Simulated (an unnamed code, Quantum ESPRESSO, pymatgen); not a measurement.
# Ba2MnMoO6: a ladder of relaxations against experiment

The experiment: a structure determination of Ba2MnMoO6 (Zeitschrift fuer Naturforschung, Teil B. Anorganische Chemie, Organische Chemie 58 571 2003; from the Crystallography Open Database) gives coordinates of symmetry Fm-3m and, in the standard setting, a = 8.1817 Å; the temperature isn't stated. Of 1 other database entry left by a screen for date, conditions and known doubts (one for each paper, copies merged, outliers from papers on other subjects dropped), 1 agrees within 0.3 % on the edges; its volume differs by -0.5 %. The runs start from another database entry of the same phase, one of these (a = 8.1680 Å). The calculations give a static lattice, without the thermal and zero-point expansion that the measured cell holds, so a cell somewhat smaller than measured can be the better one. The base settings aren't converged: a denser mesh moves the PBEsol volume by -0.4 %. How near does each level of theory come, and at what cost?

Method: plane-wave DFT, scalar-relativistic, without spin-orbit coupling; levels PBEsol, LDA, PBEsol+U, r2SCAN, r2SCAN+rVV10 and PBEsol-D3(BJ), program as each step says, in the unnamed code.

## Step 1: Set-up

Symmetry: Fm-3m, No. 225, cubic system. The conventional cell has a = 8.168 Å, b = 8.168 Å, c = 8.168 Å, α = 90.00°, β = 90.00°, γ = 90.00°. Ba has 12 O at 2.89 Å nearest. Mn has 6 O at 2.16 Å nearest. Nearest to Mo lie 6 O at 1.93 Å. O has 1 Mo at 1.93 Å and 1 Mn at 2.16 Å and 4 Ba at 2.89 Å nearest. Farther neighbours and most contacts between anions are not listed.

## Step 2: PBEsol, the base run

The work starts with PBEsol at the base settings of this series. The cutoff is 420 eV.

input.yaml

```yaml
crystal:
  lattice:
    - [0.0, 4.084, 4.084]
    - [4.084, 0.0, 4.084]
    - [4.084, 4.084, 0.0]
  atoms:
    - { symbol: Ba, position: [0.25, 0.25, 0.25] }
    - { symbol: Ba, position: [0.75, 0.75, 0.75] }
    - { symbol: Mn, position: [0.0, 0.0, 0.0], spin: 4.0 }
    - { symbol: Mo, position: [0.5, 0.5, 0.5], spin: 1.0 }
    - { symbol: O, position: [0.7357, 0.2643, 0.2643] }
    - { symbol: O, position: [0.2643, 0.7357, 0.2643] }
    - { symbol: O, position: [0.2643, 0.7357, 0.7357] }
    - { symbol: O, position: [0.7357, 0.2643, 0.7357] }
    - { symbol: O, position: [0.2643, 0.2643, 0.7357] }
    - { symbol: O, position: [0.7357, 0.7357, 0.2643] }
magnetization:
  spin_polarized: true
kpoints:
  mp_grid: { grid: [6, 6, 6] }
scf:
  occupations: { method: fermi_dirac, width: 0.05 }
hamiltonian:
  xc: pbesol
  pseudopotentials: { kind: paw, paw: { folder: soft_1 }, xc_functional: pbe }
relax:
  f_tol: 0.01
  max_steps: 60
  cell: { stress_tol: 0.02 }
output:
  forces: true
  stress: true
  write_density: true
  write_potential: true
  elf: true
  volumetric_format: npy
```

Launch:

```sh
> dft run input.yaml --threads 4 --pin off --max-ram 16384MiB --backend cpu --events-out ev --progress --plain --runs-dir out
```

Numbers of over 12 decimals in the logs are rounded to 6 here.

The program printed:

```text
Engine: dft, aarch64-unknown-linux-gnu
Pseudopotentials: kind: paw
Pseudopotential: Ba, paw, valence charge 10, recommended cutoff 420 eV (normal), soft_1/Ba.paw
Pseudopotential: Mn, paw, valence charge 15, recommended cutoff 420 eV (normal), soft_1/Mn.paw
Pseudopotential: Mo, paw, valence charge 14, recommended cutoff 420 eV (normal), soft_1/Mo.paw
Pseudopotential: O, paw, valence charge 6, recommended cutoff 420 eV (normal), soft_1/O.paw
Functional definition: PBEsol
  exchange = pbesol_x
  correlation = pbesol_c
Crystal: 10 atoms, lattice volume = 136.235 Å³
Basis set: ecut = 420 eV, 2685 PW (Γ), exchange–correlation on 80×80×80 points (8 copies of the dense FFT grid, shifted against one another)
Bands: 55, of which v1, the nominal top of the filled ones, is band 43 counted from 1 (42 counted from 0)
Symmetry: 48 space group operations
Space group: Fm-3m (ITA 225), of the structure as read, at distance tolerance 5.1e-5 Å
Magnetic group: BNS 225.116 (UNI 1618), of the structure as read, at distance tolerance 5.1e-5 Å
k-points: 16 of 216
Non-local potential: Ba, projectors of the file, l = 0: 3, l = 1: 2, l = 2: 2, l = 3: 2
Non-local potential: Mn, projectors of the file, l = 0: 3, l = 1: 2, l = 2: 3, l = 3: 1
Non-local potential: Mo, projectors of the file, l = 0: 3, l = 1: 2, l = 2: 2, l = 3: 1
Non-local potential: O, projectors of the file, l = 0: 2, l = 1: 2, l = 2: 1
PAW form: soft (Blöchl's): semilocal exchange-correlation on the pseudo side does not see the compensation charge
PAW frozen core: Ba, regenerated for the run's functional, and the local potential with it (the file was generated under x = pbe(κ = 0.804, μ = 0.219515), c = pbe(β = 0.066725))
PAW frozen core: Mn, regenerated for the run's functional, and the local potential with it (the file was generated under x = pbe(κ = 0.804, μ = 0.219515), c = pbe(β = 0.066725))
PAW frozen core: Mo, regenerated for the run's functional, and the local potential with it (the file was generated under x = pbe(κ = 0.804, μ = 0.219515), c = pbe(β = 0.066725))
PAW frozen core: O, regenerated for the run's functional, and the local potential with it (the file was generated under x = pbe(κ = 0.804, μ = 0.219515), c = pbe(β = 0.066725))
PAW one-centre angular grid: Ba, 194 points (default); XC on 64 Gauss nodes
PAW one-centre angular grid: Mn, 590 points (default); XC on 64 Gauss nodes
PAW one-centre angular grid: Mo, 590 points (default); XC on 64 Gauss nodes
PAW one-centre angular grid: O, 110 points (default); XC on 64 Gauss nodes
Initial density: superposition of atomic densities (chi_scale 0.1, normalization cell, long waves kept (reshape's long-wave potential 0.01 eV rms))
Starting moments: Σ|m| = 5 μB on 2 of 10 sites
Initial wavefunctions: pseudopotential atomic-orbital guess
Functional: x = pbesol(κ = 0.804, μ = 0.123457), c = pbesol(β = 0.046)
SCF iter   1: F=—  HF=-23868.796443 eV  |F-HF|=—  |Δ(HF+E_count)|=         —  Δρ=8.40e-2 (↑8.40e-2 ↓4.39e-2)  dr2=3.83e1  dr2_m=8.86e-1  M=4.836 μB ∫|m|=4.840 μB  β_m=0.30  ethr=3.10e-3  ⟨swp⟩=11.3  Hψ=8653  notcnv=0  defer=2
Mixer restart at iter 1: flushing history
preconditioner: auto → Kerker (q_TF=auto, 2.522 Å⁻¹)  [metal: Δε(μ)=0.015 eV  Ē_g=11.463 eV  σ=0.050 eV  W_gap=0.07  n_scr=26 (ndim 8)  ℏωp=25.6 eV  f_vac=0.000  D(μ)=1.66/eV (n_scr^D=8)]
spin=Collinear: Kerker preconditioning applied to the charge; magnetization (m = ρ↑ − ρ↓) channel mixes plain (no charge-response kernel on spin).
SCF iter   2: F=—  HF=-23868.467930 eV  |F-HF|=—  |Δ(HF+E_count)|=   3.29e-1  Δρ=5.12e-2 (↑5.12e-2 ↓2.80e-2)  dr2=1.77e1  dr2_m=4.36e-1  M=4.912 μB ∫|m|=4.925 μB  β_m=0.52  ethr=3.10e-3  ⟨swp⟩=3.4  Hψ=3896  notcnv=0  defer=138
SCF iter   3: F=—  HF=-23865.782212 eV  |F-HF|=—  |Δ(HF+E_count)|=    2.69e0  Δρ=1.45e-2 (↑1.45e-2 ↓1.03e-2)  dr2=1.71e0  dr2_m=2.72e-2  M=4.971 μB ∫|m|=4.992 μB  β_m=0.55  ethr=3.10e-3  ⟨swp⟩=4.7  Hψ=4591  notcnv=0  defer=132
SCF iter   4: F=—  HF=-23865.435404 eV  |F-HF|=—  |Δ(HF+E_count)|=   3.47e-1  Δρ=1.04e-2 (↑1.04e-2 ↓6.78e-3)  dr2=3.36e-1  dr2_m=2.11e-2  M=4.810 μB ∫|m|=4.846 μB  β_m=0.78  ethr=2.01e-3  ⟨swp⟩=4.9  Hψ=3596  notcnv=0  defer=123
SCF iter   5: F=—  HF=-23865.791765 eV  |F-HF|=—  |Δ(HF+E_count)|=   3.56e-1  Δρ=3.63e-3 (↑3.01e-3 ↓3.63e-3)  dr2=5.28e-2  dr2_m=4.63e-3  M=4.706 μB ∫|m|=4.742 μB  β_m=0.77  ethr=3.96e-4  ⟨swp⟩=5.0  Hψ=3960  notcnv=0  defer=119
SCF iter   6: F=—  HF=-23865.790678 eV  |F-HF|=—  |Δ(HF+E_count)|=         —  Δρ=1.84e-3 (↑1.27e-3 ↓1.84e-3)  dr2=1.52e-2  dr2_m=1.41e-3  M=4.683 μB ∫|m|=4.726 μB  β_m=0.77  ethr=6.22e-5  ⟨swp⟩=2.1  Hψ=2812  notcnv=0  defer=117
Mixer restart at iter 6: flushing history
SCF iter   7: F=—  HF=-23865.789397 eV  |F-HF|=—  |Δ(HF+E_count)|=   1.28e-3  Δρ=1.88e-3 (↑1.88e-3 ↓8.25e-4)  dr2=4.59e-3  dr2_m=1.48e-3  M=4.719 μB ∫|m|=4.755 μB  β_m=0.89  ethr=1.79e-5  ⟨swp⟩=2.5  Hψ=2582  notcnv=0  defer=117
SCF iter   8: F=—  HF=-23865.789075 eV  |F-HF|=—  |Δ(HF+E_count)|=   3.22e-4  Δρ=8.47e-4 (↑8.47e-4 ↓3.91e-4)  dr2=2.18e-3  dr2_m=2.34e-4  M=4.699 μB ∫|m|=4.740 μB  β_m=0.80  ethr=5.40e-6  ⟨swp⟩=2.5  Hψ=3326  notcnv=0  defer=117
[...]
relax step   5: F+E_penalty+E_count = -23865.99393522 eV  Δ(F+E_penalty+E_count) = -6.130e-3 eV  max|allowed force component| = 3.618e-2 eV/Å  Δτ_max = 0.0165 Å  P = -0.309 GPa  Ω = 127.346 Å³  energy of the carried Pulay correction = +2.286e-2 eV  (12 SCF iters, dr2 threshold 1.00e-6 eV, accepted)
relax step   6: F+E_penalty+E_count = -23865.99476262 eV  Δ(F+E_penalty+E_count) = -8.274e-4 eV  max|allowed force component| = 1.680e-2 eV/Å  Δτ_max = 0.0018 Å  P = +0.148 GPa  Ω = 127.117 Å³  energy of the carried Pulay correction = +2.347e-2 eV  (10 SCF iters, dr2 threshold 2.38e-7 eV, accepted)
relax step   7: F+E_penalty+E_count = -23865.99462203 eV  Δ(F+E_penalty+E_count) = +1.406e-4 eV  max|allowed force component| = 1.890e-5 eV/Å  Δτ_max = 0.0005 Å  P = -0.001 GPa  Ω = 127.193 Å³  energy of the carried Pulay correction = +2.326e-2 eV  (8 SCF iters, dr2 threshold 5.44e-8 eV, accepted)
relax step   8: F+E_penalty+E_count = -23865.97670672 eV  Δ(F+E_penalty+E_count) = +1.792e-2 eV  max|allowed force component| = 1.327e-3 eV/Å  Δτ_max = 0.0000 Å  P = -0.191 GPa  Ω = 127.193 Å³  stress off target by 1.91e-1 GPa  SCF on the basis re-selected at this cell (its energy is not comparable with the rows above)  (14 SCF iters)
relax step   9: F+E_penalty+E_count = -23865.97750112 eV  Δ(F+E_penalty+E_count) = -7.944e-4 eV  max|allowed force component| = 5.275e-4 eV/Å  Δτ_max = 0.0012 Å  P = +0.001 GPa  Ω = 126.966 Å³  energy of the carried Pulay correction = +6.654e-4 eV  (9 SCF iters, dr2 threshold 9.13e-8 eV, accepted)
relax step  10: F+E_penalty+E_count = -23865.97684833 eV  Δ(F+E_penalty+E_count) = +6.528e-4 eV  max|allowed force component| = 5.884e-4 eV/Å  Δτ_max = 0.0000 Å  P = -0.004 GPa  Ω = 126.966 Å³  stress off target by 4.04e-3 GPa  SCF on the basis re-selected at this cell (its energy is not comparable with the rows above)  (10 SCF iters)
basis re-selected at this cell: Δ(F+E_penalty+E_count) = +6.528e-4 eV, ΔP = -0.005 GPa vs the last step (what re-selecting the basis moved, of the pressure what is left beyond the Pulay correction that the steps carried, after the strain that the cell walked since its last selection, with what the two solves' SCF thresholds leave and, on support functions, any second-order correction that the steps lacked; it is no m [...]
SCF converged after 10 iterations
Magnetization: 3.2779 μB (44.1389 up, 40.8611 down)
Absolute magnetization: 4.1175 μB (∫|ρ↑−ρ↓|, with the PAW one-centre terms)
Spin contamination: 0.4229 ħ² per cell (⟨S²⟩ above its minimum at these occupations)
Per-site moments (μB) at R_I (Å): [(-0.00349034, 1.163681), (-0.00349034, 1.163681), (3.095023, 0.838488), (-0.197150, 0.807056), (0.022954, 0.807056), (0.022954, 0.807056), (0.022954, 0.807056), (0.022954, 0.807056), (0.022954, 0.807056), (0.022954, 0.807056)]
Free energy (F): -23865.976848 eV
Harris-Foulkes:  -23865.976848 eV  (|F-HF|=0.00e0)
Internal energy: -23865.951583 eV  (E = F + TS)
E sigma→0 (E₀):  -23865.964215 eV
Entropy (-TS):   -0.025266 eV (-2.527 meV/atom)
Fermi energy:    13.226518 eV
--- Per-component energies (eV) ---
  E_band       = -334.336839
  E_kinetic    = 2067.805613
  E_local      = -6130.307778  (includes V_loc(G=0)·N_el)
  E_nonlocal   = 1111.801523
  E_hartree    = 2313.847179
  E_xc         = -1103.961824
  E_vxc        = -1163.259575  (∫ρ·V_xc dr)
  E_paw        = -15610.105784  (= ΣΔE_a)
  E_vpaw       = -848.075749  (= ΣTr[D̂ρ^β])
  E_aug_tail   = 0.004672  (compensation charges beyond the density's cutoff)
  E_ewald      = -6515.928737
  E_core_change = 0.893553  (= ΣΔE_core)
  E_smearing   = -0.025266  (= −TS)
  E_closure    = 0.000000  (closes the sum)
  Σ components = -23865.976848   (vs F -23865.976848, Δ=0.00e0)
--- Forces (eV/Å), atoms counted from 1 ---
  atom   1  Ba    -0.00000000    -0.00000000    -0.00000000
  atom   2  Ba     0.00000000     0.00000000     0.00000000
  atom   3  Mn     0.00000000     0.00000000    -0.00000000
  atom   4  Mo     0.00000000    -0.00000000    -0.00000000
  atom   5  O      0.00058843    -0.00000000     0.00000000
  atom   6  O     -0.00000000     0.00058843    -0.00000000
  atom   7  O     -0.00058843     0.00000000     0.00000000
  atom   8  O      0.00000000    -0.00058843     0.00000000
  atom   9  O      0.00000000    -0.00000000     0.00058843
  atom  10  O      0.00000000     0.00000000    -0.00058843
  max |Σ_I F_I| component: 2.67e-17 eV/Å
--- Stress (GPa, compression-positive) ---
       -0.004045       0.000000      -0.000000
       -0.000000      -0.004045      -0.000000
       -0.000000      -0.000000      -0.004045
  P = ⅓ Tr σ = -0.0040 GPa (-0.040 kbar)
--- Band table (eV; the first three rows and the last of 32) ---
  k-point 0 ↑: bands = [... 39 lower, 10.5127, 10.7216, 10.7216, 10.7216, 12.3051, 12.3051, 14.0988, 14.0988, ... 8 higher]
  k-point 1 ↑: bands = [... 39 lower, 10.6365, 10.8512, 10.8822, 10.8822, 12.6962, 12.6962, 14.0395, 14.0601, ... 8 higher]
  k-point 2 ↑: bands = [... 39 lower, 10.4169, 11.1623, 11.2891, 11.2891, 13.3537, 13.3537, 13.9001, 13.9504, ... 8 higher]
  k-point 15 ↓: bands = [... 39 lower, 10.5653, 12.9537, 13.8062, 14.1329, 14.5697, 14.6234, 14.7354, 15.1662, ... 8 higher]
--- Relaxed structure (8 steps of the walk, 8 accepted, 2 SCFs on fresh bases) ---
  F+E_penalty+E_count = -23865.97684833 eV   max|allowed force component| = 5.884e-4 eV/Å   (the final SCF, on the basis selected at the relaxed cell)
  cell:  # Å, volume = 126.9657 Å³
    - [0, 3.989197, 3.989197]
    - [3.989197, 0, 3.989197]
    - [3.989197, 3.989197, 0]
  atoms:
    - { symbol: Ba, position: [0.25, 0.25, 0.25] }
    - { symbol: Ba, position: [0.75, 0.75, 0.75] }
    - { symbol: Mn, position: [1.766739828083017e-18, 4.420168014662988e-19, -1.018098758932889e-18] }
    - { symbol: Mo, position: [0.5, 0.5, 0.5] }
    - { symbol: O, position: [0.745225, 0.254775, 0.254775] }
    - { symbol: O, position: [0.254775, 0.745225, 0.254775] }
    - { symbol: O, position: [0.254775, 0.745225, 0.745225] }
    - { symbol: O, position: [0.745225, 0.254775, 0.745225] }
    - { symbol: O, position: [0.254775, 0.254775, 0.745225] }
    - { symbol: O, position: [0.745225, 0.745225, 0.254775] }
```

The job ended after 57 s (4 threads of Arm Neoverse V1, shared host; peak memory 0.68 GiB; 3.5 min of CPU time).

The PAW files were generated with PBE; the program regenerates their frozen core and local potential for this functional.

Step by step:

```
step  energy less that of the first step (eV)  largest force component (eV/Å)  pressure (GPa)  volume (Å³)
   1                                   0.0000                          0.4402           -2.64       136.23
   2                                  -0.0956                          0.4760           -0.18       132.29
   3                                  -0.1846                          0.3343            0.78       128.17
   4                                  -0.1993                          0.1610            0.43       125.66
   5                                  -0.2055                          0.0362           -0.31       127.35
   6                                  -0.2063                          0.0168            0.15       127.12
   7                                  -0.2062                          0.0000            0.00       127.19
  8*                                  -0.1882                          0.0013           -0.19       127.19
   9                                  -0.1890                          0.0005            0.00       126.97
 10*                                  -0.1884                          0.0006            0.00       126.97
```

Relaxation steps marked * repeat the geometry before them on a plane-wave basis chosen anew for their cell, so energy and pressure can jump there.

Forces are held to the 48 operations that the run works with; a distortion that breaks them can't arise in this run.

```
conventional cell, symmetrised  before  after  change
                         a (Å)   8.168  7.978  -2.3 %
                         b (Å)   8.168  7.978  -2.3 %
                         c (Å)   8.168  7.978  -2.3 %
              volume (Å³/atom)   13.62  12.70  -6.8 %
```

The atoms that moved most (Å, as changes of fractional coordinates times the final cell):

```
atom      dx      dy      dz  length
  O6   0.000  -0.076   0.000   0.076
  O9   0.000   0.000  -0.076   0.076
 O10   0.000   0.000   0.076   0.076
  O5  -0.076   0.000   0.000   0.076
  O8   0.000   0.076   0.000   0.076
  O7   0.076   0.000   0.000   0.076
```

Final coordinates:

```cif
data_structure
_symmetry_space_group_name_H-M 'P 1'
_symmetry_Int_Tables_number 1
_cell_length_a 5.6416
_cell_length_b 5.6416
_cell_length_c 5.6416
_cell_angle_alpha 60.000
_cell_angle_beta 60.000
_cell_angle_gamma 60.000
_cell_volume 126.97
loop_
_atom_site_label
_atom_site_type_symbol
_atom_site_fract_x
_atom_site_fract_y
_atom_site_fract_z
_atom_site_occupancy
Ba1 Ba 0.25000 0.25000 0.25000 1
Ba2 Ba 0.75000 0.75000 0.75000 1
Mn3 Mn 0.00000 0.00000 0.00000 1
Mo4 Mo 0.50000 0.50000 0.50000 1
O5 O 0.74522 0.25478 0.25478 1
O6 O 0.25478 0.74522 0.25478 1
O7 O 0.25478 0.74522 0.74522 1
O8 O 0.74522 0.25478 0.74522 1
O9 O 0.25478 0.25478 0.74522 1
O10 O 0.74522 0.74522 0.25478 1
```

Conventional cell: a = 7.9784 Å (-2.48 %); volume 12.697 Å³ an atom; total moment 3.28 μB a primitive cell.

PBEsol: volume error -7.3 %. Part of it may come from the ferromagnetic order that the start imposes.

Spin density in the ac plane of the conventional cell at fractional y = 0.000, with atoms of Mn and Mo and O within 0.2 Å of it.

Ten even steps from '_' (-0.1 e/Å³) to '@' (6.0 e/Å³), each cell a mean:
```
##::____________________________________..++
..________________________________________..
____________________________________________
____________________________________________
____________________________________________
____________________________________________
____________________________________________
____________________________________________
____________________________________________
____________________::--..__________________
__________________..##@@--__________________
__________________..++##::__________________
____________________....____________________
____________________________________________
____________________________________________
____________________________________________
____________________________________________
____________________________________________
____________________________________________
____________________________________________
--..______________________________________::
@@--____________________________________..##
```
Columns run along a (8.0 Å), rows up along c (8.0 Å), edges of the conventional cell, whose origin can differ from the input's. Atoms in or near the plane, at fractional coordinates: Mn at (0.00, 0.00), Mn at (0.50, 0.50), Mo at (0.50, 0.00), Mo at (0.00, 0.50), O at (0.25, 0.00), O at (0.75, 0.50), O at (0.75, 0.00), O at (0.25, 0.50), O at (0.00, 0.25), O at (0.50, 0.75), O at (0.50, 0.25), O at (0.00, 0.75).

ELF of down spins in the ac plane of the conventional cell at fractional y = 0.000, with atoms of Mn and Mo and O within 0.2 Å of it. It is the smooth field of the valence electrons, not physical close to the nuclei.

Ten even steps from '0' (0.02) to '9' (0.79), each cell a mean:
```
9626978836878469799348
5215999724675248997214
3212465312343224652123
9851011037888510110279
8982000159879820001599
5983000169769830001697
8972000049999720000489
6531232125676312321246
4323788511221037885224
8735999822674169998358
6846858935997279678477
7846979934896269788368
7524899721452159997246
4322465212332124653123
8851011027998510110378
7982000159989820001598
6983000169759830001697
9972000048989720000499
7631232124665312321256
2103788522443237885112
7416999835887359998226
9727967847768468589359
```
Columns run along a (8.0 Å), rows up along c (8.0 Å), edges of the conventional cell, whose origin can differ from the input's. Atoms in or near the plane, at fractional coordinates: Mn at (0.00, 0.00), Mn at (0.50, 0.50), Mo at (0.50, 0.00), Mo at (0.00, 0.50), O at (0.25, 0.00), O at (0.75, 0.50), O at (0.75, 0.00), O at (0.25, 0.50), O at (0.00, 0.25), O at (0.50, 0.75), O at (0.50, 0.25), O at (0.00, 0.75).

(Continued in part 2 of 2.)

[Logs are printed without paths, hosts, clocks, repeated set-up lines and the standing remarks that a program may print on its own settings, such as how far it seeks lower states.]

[Hosts, paths, dates, database ids (printed as entryN), source tags and the programs' standing remarks are cut or masked in the printed files.]

[Quantum ESPRESSO's closing line is left out.]

[This study's Quantum ESPRESSO runs used version 7.5.]
